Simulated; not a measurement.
# What TiNi (Pm-3m) distorts into

Aim: this structure of TiNi (Pm-3m) is to be tested for unstable modes, and one is followed downhill.

Calculated with an electronic-structure code; DFT PBEsol, scalar-relativistic, plane waves, PAW.

## (1) Set-up

It takes space group Pm-3m (No. 221, cubic). Conventional cell: a = 2.970 Å, b = 2.970 Å, c = 2.970 Å, α = 90.00°, β = 90.00°, γ = 90.00°. Nearest to Ti lie 8 Ni at 2.57 Å. Nearest to Ni lie 8 Ti at 2.57 Å. Farther neighbours are not listed.

Coordinates:

```cif
data_structure
_symmetry_space_group_name_H-M 'P 1'
_symmetry_Int_Tables_number 1
_cell_length_a 2.9696
_cell_length_b 2.9696
_cell_length_c 2.9696
_cell_angle_alpha 90.000
_cell_angle_beta 90.000
_cell_angle_gamma 90.000
_cell_volume 26.19
loop_
_atom_site_label
_atom_site_type_symbol
_atom_site_fract_x
_atom_site_fract_y
_atom_site_fract_z
_atom_site_occupancy
Ti1 Ti 0.50000 0.50000 0.50000 1
Ni2 Ni 0.00000 0.00000 0.00000 1
```

## (2) Response at finite wavevector

The cell comes from relaxations at this level that are not shown. Stability and thermal properties need the whole zone. Linear response on a 4×4×4 q mesh gives force constants as far as a supercell of that size would.

Contents of input.yaml:

```yaml
crystal:
  lattice:
    - [2.9696097514, 0.0, 0.0]
    - [0.0, 2.9696097514, 0.0]
    - [0.0, 0.0, 2.9696097514]
  atoms:
    - { symbol: Ti, position: [0.5, 0.5, 0.5] }
    - { symbol: Ni, position: [0.0, 0.0, 0.0] }
kpoints:
  mp_grid: { grid: [12, 12, 12] }
hamiltonian:
  xc: pbesol
scf:
  occupations: { method: methfessel_paxton, width: 0.15 }
output:
  eigenvalues: true
phonons:
  method: dfpt
  qmesh: [4, 4, 4]
  temperatures: { t_max: 1000, t_step: 50 }
  qpath:
    path:
      - [[0.0, 0.0, 0.0], [0.0, 0.5, 0.0], [0.5, 0.5, 0.0], [0.0, 0.0, 0.0], [0.5, 0.5, 0.5], [0.0, 0.5, 0.0]]
      - [[0.5, 0.5, 0.5], [0.5, 0.5, 0.0]]
    npoints: 10
```

Command:

```
dft run input.yaml --threads 4 --pin off --max-ram 7168MiB --backend cpu --events-out ev --progress --plain --runs-dir out
```

Numbers of over 12 decimals in the logs are rounded to 6 here.

Log:

```text
Engine: dft, aarch64-unknown-linux-gnu
Pseudopotentials: kind: paw
Pseudopotential: Ti, paw, valence charge 12, recommended cutoff 420 eV (normal), Ti.paw
Pseudopotential: Ni, paw, valence charge 18, recommended cutoff 420 eV (normal), Ni.paw
Functional definition: PBEsol
  exchange = pbesol_x
  correlation = pbesol_c
Crystal: 2 atoms, lattice volume = 26.188 Å³
Basis set: ecut = 420 eV, 485 PW (Γ), exchange–correlation on 40×40×40 points (8 copies of the dense FFT grid, shifted against one another)
Bands: 19, of which v1, the nominal top of the filled ones, is band 15 counted from 1 (14 counted from 0)
Symmetry: 48 space group operations
k-points: 84 of 1728
Non-local potential: Ti, projectors of the file, l = 0: 3, l = 1: 2, l = 2: 3, l = 3: 1
Non-local potential: Ni, projectors of the file, l = 0: 3, l = 1: 2, l = 2: 3, l = 3: 1
PAW form: soft (Blöchl's): semilocal exchange-correlation on the pseudo side does not see the compensation charge
PAW frozen core: Ti, regenerated for the run's functional, and the local potential with it (the file was generated under x = pbe(κ = 0.804, μ = 0.219515), c = pbe(β = 0.066725))
PAW frozen core: Ni, regenerated for the run's functional, and the local potential with it (the file was generated under x = pbe(κ = 0.804, μ = 0.219515), c = pbe(β = 0.066725))
PAW one-centre angular grid: Ti, 590 points (default); XC on 64 Gauss nodes
PAW one-centre angular grid: Ni, 590 points (default); XC on 64 Gauss nodes
Initial density: superposition of atomic densities (neutral atoms: chi_scale 0, normalization atom), corrected by the library's trained network
Initial wavefunctions: pseudopotential atomic-orbital guess
Functional: x = pbesol(κ = 0.804, μ = 0.123457), c = pbesol(β = 0.046)
SCF iter   1: F=—  HF=-8279.616040 eV  |F-HF|=—  |Δ(HF+E_count)|=         —  Δρ=2.95e-2  dr2=1.51e-1  ethr=1.77e-3  ⟨swp⟩=4.1  Hψ=5869  notcnv=0
preconditioner: auto → none  [metal: Δε(μ)=0.014 eV  Ē_g=4.147 eV  σ=0.150 eV  W_gap=0.08  n_scr=6 (ndim 8)  ℏωp=27.2 eV  f_vac=0.000  D(μ)=3.31/eV (n_scr^D=56)  sad-step TF]
SCF iter   2: F=—  HF=-8279.602520 eV  |F-HF|=—  |Δ(HF+E_count)|=   1.35e-2  S|Δr|=    0.00e0  Δρ=9.01e-3  dr2=1.67e-2  ethr=5.04e-4  ⟨swp⟩=2.0  Hψ=2534  notcnv=0
SCF iter   3: F=—  HF=-8279.600988 eV  |F-HF|=—  |Δ(HF+E_count)|=   1.53e-3  S|Δr|=    0.00e0  Δρ=1.82e-3  dr2=6.65e-4  ethr=5.56e-5  ⟨swp⟩=1.0  Hψ=1597  notcnv=0
SCF iter   4: F=—  HF=-8279.600934 eV  |F-HF|=—  |Δ(HF+E_count)|=   5.45e-5  S|Δr|=    0.00e0  Δρ=1.82e-4  dr2=2.55e-6  ethr=2.22e-6  ⟨swp⟩=1.6  Hψ=1806  notcnv=0
SCF iter   5: F=—  HF=-8279.600941 eV  |F-HF|=—  |Δ(HF+E_count)|=   7.66e-6  S|Δr|=    0.00e0  Δρ=2.77e-5  dr2=9.54e-8  ethr=8.49e-9  ⟨swp⟩=2.1  Hψ=2869  notcnv=0
SCF iter   6: F=—  HF=-8279.600941 eV  |F-HF|=—  |Δ(HF+E_count)|=   1.75e-8  S|Δr|=    0.00e0  Δρ=1.13e-5  dr2=2.10e-8  ethr=3.18e-10  ⟨swp⟩=2.0  Hψ=2849  notcnv=0
SCF iter   7: F=—  HF=-8279.600941 eV  |F-HF|=—  |Δ(HF+E_count)|=   4.04e-9  S|Δr|=    0.00e0  Δρ=7.52e-7  dr2=1.26e-10  ethr=7.01e-11  ⟨swp⟩=2.0  Hψ=2128  notcnv=0
SCF iter   8: F=-8279.600941 eV  HF=-8279.600941 eV  |F-HF|=1.82e-12  |Δ(HF+E_count)|=  7.28e-12  S|Δr|=    0.00e0  Δρ=9.71e-8  dr2=1.89e-12  ethr=1.00e-12  ⟨swp⟩=5.4  Hψ=7049  notcnv=0
SCF 1 converged in 8 iterations: F = -8279.600941 eV  dr2 = 1.89e-12
  greatest PAW one-centre occupation: 1.001 electrons in one spin orbital (limit 2), on the Ni atom at site 1 (counted from 0), in its partial waves of l = 1
Initial density: read from a saved state, or passed on in memory by an earlier SCF of this step, an earlier step, the calling program or the single point that the run made first
iter 1 solved again at ethr=1.20e-9 eV; its pass at ethr=3.10e-3 eV (dr2=3.61e-7 eV) is discarded
SCF iter   1: F=—  HF=-8279.600941 eV  |F-HF|=—  |Δ(HF+E_count)|=         —  Δρ=3.76e-7  dr2=3.14e-11  ethr=1.20e-9  ⟨swp⟩=4.1  Hψ=12170  notcnv=0
preconditioner: auto → none  [metal: Δε(μ)=0.011 eV  Ē_g=4.170 eV  σ=0.150 eV  W_gap=0.06  n_scr=6 (ndim 8)  ℏωp=27.2 eV  f_vac=0.000  D(μ)=3.47/eV (n_scr^D=56)]
SCF iter   2: F=—  HF=-8279.600941 eV  |F-HF|=—  |Δ(HF+E_count)|=   2.80e-8  S|Δr|=    0.00e0  Δρ=3.67e-7  dr2=2.69e-11  ethr=1.00e-12  ⟨swp⟩=2.5  Hψ=2735  notcnv=0
SCF iter   3: F=-8279.600941 eV  HF=-8279.600941 eV  |F-HF|=1.27e-11  |Δ(HF+E_count)|=    0.00e0  S|Δr|=    0.00e0  Δρ=2.12e-7  dr2=9.86e-12  ethr=1.00e-12  ⟨swp⟩=1.8  Hψ=3874  notcnv=0
SCF 2 converged in 3 iterations: F = -8279.600941 eV  dr2 = 9.86e-12
phonons: the bands overlap, so this run is a metal and interpolates without the dipole-dipole term. If the crystal is really an insulator or semiconductor, its LO-TO splitting is missing
NSCF: frozen V_eff on 84 k-points
NSCF: frozen V_eff on 196 k-points
DFPT response loops at q = (0, 0, 0) (fractional): preconditioner auto → Kerker (q_TF=auto, 2.791 Å⁻¹) (partly filled bands, converged f_vac=0.000); β = 1.00, the filter's whole step (`scf.mixing.beta` (0.50) is not read by the response loops under this deck's `scf.mixing.preconditioner`; to damp them name `kerker` or `kerker_dos`, under which they read `scf.mixing.beta`, and type it under 1.00, their step now; both keys bind the ground state too); Broyden in place of MSR1
NSCF: frozen V_eff on 1176 k-points
DFPT response loops at q = (0, 0, 0.25) (fractional): mixed as the last ones told, above
NSCF: frozen V_eff on 686 k-points
DFPT response loops at q = (0, 0, -0.5) (fractional): mixed as the last ones told, above
NSCF: frozen V_eff on 2016 k-points
DFPT response loops at q = (0, 0.25, 0.25) (fractional): mixed as the last ones told, above
NSCF: frozen V_eff on 1176 k-points
DFPT response loops at q = (0, 0.25, -0.5) (fractional): mixed as the last ones told, above
NSCF: frozen V_eff on 686 k-points
DFPT response loops at q = (0, -0.5, -0.5) (fractional): mixed as the last ones told, above
NSCF: frozen V_eff on 1872 k-points
DFPT response loops at q = (0.25, 0.25, 0.25) (fractional): mixed as the last ones told, above
NSCF: frozen V_eff on 2016 k-points
DFPT response loops at q = (0.25, 0.25, -0.5) (fractional): mixed as the last ones told, above
NSCF: frozen V_eff on 1176 k-points
DFPT response loops at q = (0.25, -0.5, -0.5) (fractional): mixed as the last ones told, above
NSCF: frozen V_eff on 392 k-points
DFPT response loops at q = (-0.5, -0.5, -0.5) (fractional): mixed as the last ones told, above
SCF converged after 8 iterations
Stability not checked: this state was not tested for a lower state beside it, because cold or Methfessel-Paxton smearing, or corrected tetrahedra, fill the levels in a way that the test cannot read (fill_not_monotonic; see scf.lower_state_search)
Free energy (F): -8279.600941 eV
Harris-Foulkes:  -8279.600941 eV  (|F-HF|=1.82e-12)
Internal energy: -8279.596574 eV  (E = F + TS)
E sigma→0 (E₀):  -8279.599850 eV
Entropy (-TS):   -0.004367 eV (-2.184 meV/atom)
Fermi energy:    16.723694 eV
--- Per-component energies (eV) ---
  E_band       = -437.681260
  E_kinetic    = 557.321316
  E_local      = -4530.926704  (includes V_loc(G=0)·N_el)
  E_nonlocal   = 642.820910
  E_hartree    = 1908.563986
  E_xc         = -182.564775
  E_vxc        = -232.674105  (∫ρ·V_xc dr)
  E_paw        = -2615.826451  (= ΣΔE_a)
  E_vpaw       = -691.351294  (= ΣTr[D̂ρ^β])
  E_aug_tail   = 0.000554  (compensation charges beyond the density's cutoff)
  E_ewald      = -4059.322083
  E_core_change = 0.336673  (= ΣΔE_core)
  E_smearing   = -0.004367  (= −TS)
  E_closure    = 0.000000  (closes the sum)
  Σ components = -8279.600941   (vs F -8279.600941, Δ=0.00e0)
--- Band table (eV; the first three rows and the last of 84) ---
  k-point 0: bands = [... 11 lower, 14.6610, 14.6610, 14.6610, 17.1747, 17.1747, 19.4041, 19.4041, 19.4041]
  k-point 1: bands = [... 11 lower, 14.6512, 14.6512, 14.6806, 17.1149, 17.1981, 19.2135, 19.2135, 19.3804]
  k-point 2: bands = [... 11 lower, 14.6261, 14.6261, 14.7353, 16.9412, 17.2369, 18.7561, 18.7561, 19.3144]
  k-point 83: bands = [... 11 lower, 14.4703, 14.4703, 14.4703, 15.4177, 15.4177, 19.9565, 19.9565, 22.9456]
--- Phonons (Γ-DFPT): 2 representative perturbations + reference (Σ response iterations 7) ---
  ASR residual: 9.372e-5 → 0.000e0 eV/Å²; symmetrization residual: 4.774e-6 eV/Å²
  ASR residual per site (eV/Å²): 3.13e-5 9.37e-5
  Γ frequencies (cm⁻¹): 0.00 0.00 0.00 214.90 214.90 214.90
--- Phonons (arbitrary-q DFPT): 10 irreducible q on the 4×4×4 mesh ---
  q = [0.0000, 0.0000, 0.0000] (star 1, of the zone-centre solve; hermiticity 2.13e-6, symmetrization 3.12e-12): 0.00 0.00 0.00 214.90 214.90 214.90
  q = [0.0000, 0.0000, 0.2500] (star 6, 4 solved perturbations in 1848 linear systems a pass and spin channel, the states on 588 of 1728 k-point pairs; hermiticity 2.35e-6, symmetrization 8.89e-13): 67.75 67.75 105.37 199.41 199.41 213.18
  q = [0.0000, 0.0000, -0.5000] (star 3, 4 solved perturbations in 1078 linear systems a pass and spin channel, the states on 343 of 1728 k-point pairs; hermiticity 1.13e-6, symmetrization 5.64e-7): 93.44 132.76 132.76 164.11 164.11 289.77
  q = [0.0000, 0.2500, 0.2500] (star 12, 4 solved perturbations in 3108 linear systems a pass and spin channel, the states on 1008 of 1728 k-point pairs; hermiticity 1.11e-6, symmetrization 5.74e-13): -31.94 80.80 94.02 181.02 212.84 221.05
  q = [0.0000, 0.2500, -0.5000] (star 12, 6 solved perturbations on 588 of 1728 k-point pairs; hermiticity 7.80e-7, symmetrization 2.60e-7): -55.82 59.13 124.57 156.52 220.98 281.63
  q = [0.0000, -0.5000, -0.5000] (star 3, 4 solved perturbations in 1078 linear systems a pass and spin channel, the states on 343 of 1728 k-point pairs; hermiticity 9.81e-8, symmetrization 8.17e-12): -93.07 -93.07 110.27 151.28 268.69 268.69
  q = [0.2500, 0.2500, 0.2500] (star 8, 2 solved perturbations on 936 of 1728 k-point pairs; hermiticity 1.46e-6, symmetrization 1.75e-12): -59.82 53.41 53.41 211.52 211.52 217.50
  q = [0.2500, 0.2500, -0.5000] (star 12, 4 solved perturbations in 3108 linear systems a pass and spin channel, the states on 1008 of 1728 k-point pairs; hermiticity 8.10e-7, symmetrization 9.60e-8): -76.85 50.85 106.09 193.59 210.45 273.56
  q = [0.2500, -0.5000, -0.5000] (star 6, 4 solved perturbations in 1848 linear systems a pass and spin channel, the states on 588 of 1728 k-point pairs; hermiticity 1.11e-6, symmetrization 6.08e-8): -39.37 -39.37 94.89 182.80 266.81 266.81
  q = [-0.5000, -0.5000, -0.5000] (star 1, 2 solved perturbations on 196 of 1728 k-point pairs; hermiticity 3.77e-9, symmetrization 1.89e-9): 54.19 54.19 54.19 262.31 262.31 262.31
  sum rule: each row above includes the acoustic sum rule's correction from the zone centre's row sums; it moved no ω² by more than (0.66 cm⁻¹)²
  mesh force constants: q→R imaginary residual 2.25e-18; ASR residual 9.372e-5 → 0.000e0 eV/Å²; symmetrization residual 5.329e-15 eV/Å²
  interpolated dispersion: 62 rows × 6 modes
  density of states and harmonic sums: on the 24×24×24 q-mesh, interpolated from the force constants of a 4×4×4 supercell (no non-analytic term)
  largest difference from the sums on the solved wave vectors: F 2.64e-2 eV, S 2.86e-5 and C_V 3.86e-6 eV/K
  zero-point energy: 0.050545 eV/cell   skipped modes (ω ≤ 0): 438, of them read as no rigid motion or as one in doubt: 435 (9.897e-1 modes/cell left out, lowest -93.07 cm⁻¹)   left out of the sums: 1.65e-1 of the cell's modes: C_V's classical limit lies that fraction below 3 k_B per atom; for a crystal, a wire or a layer, F and S can be off by more, and a phonons.interpolated_qmesh denser along its periods is the remedy for the sampling
```

Wall time 3.5 min (4 threads of Arm Neoverse V2, shared host); peak memory 1.6 GiB; 13 min of CPU time.

In the SCF lines HF is the Harris–Foulkes energy and dr2 the Hartree energy of the density residual, in eV; the loop may stop once dr2 is under the threshold and the program's other checks hold. Hψ counts applications of the Hamiltonian.

This run has no spin polarisation, although Ni can carry a moment.

This step gave:

| Quantity | Value |
| --- | --- |
| volume per atom | 13.09 Å³ |
| gap on the k-mesh | 0 eV |
| sum-rule residual before enforcement | 9.37e-5 eV/Å² |
| lowest frequency on the path | -93.07 cm⁻¹ |
| point group | m-3m |
| highest frequency on the path or at a solved wavevector | 289.8 cm⁻¹ |
| highest optical mode at the zone centre (no LO-TO term) | 214.9 cm⁻¹ |
| lowest optical zone-centre mode | 214.9 cm⁻¹ |
| lowest mode on the q mesh (acoustic modes at Γ apart) | -93.07 cm⁻¹ |

Frequencies (cm⁻¹) solved at each irreducible wavevector; negative means imaginary. Frequencies by wavevector, by row:

```
q in reciprocal lattice units  star  mode 1  mode 2  mode 3  mode 4  mode 5  mode 6
                        0 0 0     1       0       0       0   214.9   214.9   214.9
                     0 0 0.25     6    67.8    67.8   105.4   199.4   199.4   213.2
                     0 0 -0.5     3    93.4   132.8   132.8   164.1   164.1   289.8
                  0 0.25 0.25    12   -31.9    80.8      94     181   212.8   221.1
                  0 0.25 -0.5    12   -55.8    59.1   124.6   156.5     221   281.6
                  0 -0.5 -0.5     3   -93.1   -93.1   110.3   151.3   268.7   268.7
               0.25 0.25 0.25     8   -59.8    53.4    53.4   211.5   211.5   217.5
               0.25 0.25 -0.5    12   -76.8    50.9   106.1   193.6   210.4   273.6
               0.25 -0.5 -0.5     6   -39.4   -39.4    94.9   182.8   266.8   266.8
               -0.5 -0.5 -0.5     1    54.2    54.2    54.2   262.3   262.3   262.3
```

Interpolated from a 4×4×4 q mesh. Phonon branches along the path, in cm⁻¹:

| point | branch 1 | branch 2 | branch 3 | branch 4 | branch 5 | branch 6 |
| --- | --- | --- | --- | --- | --- | --- |
| Γ | 0 | 0 | 0 | 215 | 215 | 215 |
| halfway | 68 | 68 | 105 | 199 | 199 | 213 |
| X | 93 | 133 | 133 | 164 | 164 | 290 |
| halfway | -56 | 59 | 125 | 156 | 221 | 282 |
| M | -93 | -93 | 110 | 151 | 269 | 269 |
| halfway | -32 | 81 | 94 | 181 | 213 | 221 |
| Γ | 0 | 0 | 0 | 215 | 215 | 215 |
| halfway | -60 | 53 | 53 | 212 | 212 | 218 |
| R | 54 | 54 | 54 | 262 | 262 | 262 |
| halfway | -77 | 51 | 106 | 194 | 210 | 274 |
| X | 93 | 133 | 133 | 164 | 164 | 290 |
| jump to R | 54 | 54 | 54 | 262 | 262 | 262 |
| halfway | -39 | -39 | 95 | 183 | 267 | 267 |
| M | -93 | -93 | 110 | 151 | 269 | 269 |

The phonon branches as a text plot (rows in cm⁻¹):

```
    282 |      *******                               *****
    266 |             ****                   ********     *******
    250 |     *      *    *                 *    *        *
    234 |    *      *      **            ***      *        *
    218 |** *                ********   ***        **
    202 | ***      *           **  * ***             **     *
    186 |    **   *          ***    *               ** *     *
    170 |      ***         **        **               ****
    154 |         *********                                   ***
    138 |       **                                      **
    122 |      * *****   **          **              ****
    106 |   ***   *   ***  ** **    *               *  *      ***
     90 |    * *** *         *                    **  *  *  **
     74 |  **                ** *                *   *  *  *
     58 | *                    *   *   **********   *     *
     43 |  *      *             **     *     *   ***   *   *
     27 |**                **
     11 |*                       *   **     *               *
     -5 |                        ****
    -21 |           *          **
    -37 |          *       ****                   *          *
    -53 |                 *             *  *          *
    -69 |           **   *               **        ***        *
    -85 |            ****                                      **
         Γ      X      M          Γ            R        X|R     M
```

Symmetry leaves 10 wavevectors to solve. The lowest mode among them, the acoustic zeros apart, lies at q = (0, -0.5, -0.5) and is imaginary, 93.1i cm⁻¹, so the energy falls along it.

## (3) The mode frozen in, largest atomic shift 0 Å

The mode followed lies at q = (0, -0.5, -0.5) with frequency 93.1i cm⁻¹ and is 2-fold degenerate, the softest among the wavevectors solved. At small amplitude the distorted cell has space group no. 65 by a symmetry search on the positions. The undistorted cell that holds it gives the zero of energy on the same k mesh.

System of this step: TiNi. The structure is cubic, space group Pm-3m (No. 221). The conventional cell has a = 2.970 Å, b = 2.970 Å, c = 2.970 Å, α = 90.00°, β = 90.00°, γ = 90.00°. Ti has 8 Ni at 2.57 Å nearest. Ni has 8 Ti at 2.57 Å nearest. Farther neighbours are not listed.

Contents of input.yaml:

```yaml
crystal:
  lattice:
    - [-2.9696097514, 0.0, 0.0]
    - [0.0, -2.9696097514, -2.9696097514]
    - [0.0, -2.9696097514, 2.9696097514]
  atoms:
    - { symbol: Ti, position: [0.5, 0.0, 0.5] }
    - { symbol: Ti, position: [0.5, 0.5, 0.0] }
    - { symbol: Ni, position: [1.0, 0.5, 0.5] }
    - { symbol: Ni, position: [1.0, 0.0, 0.0] }
kpoints:
  mp_grid: { grid: [14, 10, 10] }
hamiltonian:
  xc: pbesol
scf:
  occupations: { method: methfessel_paxton, width: 0.15 }
output:
  forces: true
  stress: true
  eigenvalues: true
```

Log:

```text
[...]
Crystal: 4 atoms, lattice volume = 52.375 Å³
Basis set: ecut = 420 eV, 1021 PW (Γ), exchange–correlation on 40×60×60 points (8 copies of the dense FFT grid, shifted against one another)
Bands: 36, of which v1, the nominal top of the filled ones, is band 30 counted from 1 (29 counted from 0)
Symmetry: 32 space group operations
[...]
k-points: 168 of 1400
[...]
k-point 0: bands = [... 26 lower, 15.4026, 15.9605, 17.1679, 17.1679, 17.1708, 17.1734, 17.6548, 19.0863, ... 2 higher]
  k-point 1: bands = [... 26 lower, 15.2677, 15.8166, 16.9570, 17.1465, 17.1740, 17.2051, 17.7093, 19.0091, ... 2 higher]
  k-point 2: bands = [... 26 lower, 14.9358, 15.3690, 16.7263, 17.0780, 17.1839, 17.2654, 17.6627, 18.8018, ... 2 higher]
  k-point 167: bands = [... 26 lower, 15.9581, 15.9581, 17.1670, 17.1670, 17.1712, 17.1712, 17.6558, 17.6558, ... 2 higher]
[key lines of the parts left out:]
SCF converged after 7 iterations
Free energy (F): -16559.208268 eV
Fermi energy:    16.707664 eV
P = ⅓ Tr σ = 0.1125 GPa (1.125 kbar)
```

Wall time 3.5 s (4 threads); peak memory 0.52 GiB.

Numbers from this step:

| Property | Result |
| --- | --- |
| pressure | 0.1125 GPa |
| energy from the undistorted cell | 0 meV/atom |

The run ends at a pressure of 0.11 GPa.

[end of part 1 of 2]

[Logs are printed without paths, hosts, clocks, repeated set-up lines and the standing remarks that a program may print on its own settings, such as how far it seeks lower states.]

[Hosts, paths, dates, database ids (printed as entryN), source tags and the programs' standing remarks are cut or masked in the printed files.]
